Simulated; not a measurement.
# Calculated records

### Optical response of a layer of BaSrP (model structure)

The cell holds 3 atoms: 1 Ba, 1 Sr and 1 P. Its edges and angles: a = 4.536 Å, b = 4.536 Å, c = 29.948 Å, α = 90.0°, β = 90.0°, γ = 60.0°. All N replaced by P in a single layer of BaSrN; then relaxed. Vacuum lies along c.

```
Ba Sr P
1.0
     4.53559    0.00000    0.00000
     2.26779    3.92793    0.00000
     0.00000    0.00000   29.94757
Ba Sr P
1 1 1
Direct
  0.66667 0.66667 0.26024
  0.33333 0.33333 0.36957
  0.00000 0.00000 0.31869
```

- method: DFT, PBE, plane-wave PAW, default files, scalar-relativistic, independent-particle optical response without local fields (and 2 further levels or steps)
- program: unnamed code
- settings of one run: response mesh 18×18×1, line width 0.1 eV, carrier damping 0.1 eV, cutoff 420 eV, Fermi-Dirac occupations, smearing width 0.05 eV, geometry relaxed
- cost: 3 runs, 4 min in all on 4 threads of Intel Xeon Platinum 8488C (Sapphire Rapids), shared host (the runs of this entry)
- notes: Values taken over the cell’s volume include its vacuum. The program’s warnings: optics on partly filled bands and slab electrons at coulomb cutoff. The Fermi-Dirac width of 0.05 eV acts as an electron temperature of 580 K in the carriers’ term. In the base run ε includes the program’s bounded estimate of what the bands above those summed add. Spin-orbit coupling is left out although heavy atoms are present.
- gap on the path: 0 eV
- strongest absorbance peak: 6.43 eV
- peak absorbance: 11.7 %

At this level (PBE, independent particles) the BaSrP sheet is metallic or nearly so and absorbs 7.4 % of green light at normal incidence. In the base run the highest peak of the absorbance, the carriers’ rise at the lowest energies apart, is 11.7 % of normally incident light, at 6.43 eV (E ∥ x, up to 20 eV).

[Logs are printed without paths, hosts, clocks, repeated set-up lines and the standing remarks that a program may print on its own settings, such as how far it seeks lower states.]

[Hosts, paths, dates, database ids (printed as entryN), source tags and the programs' standing remarks are cut or masked in the printed files.]
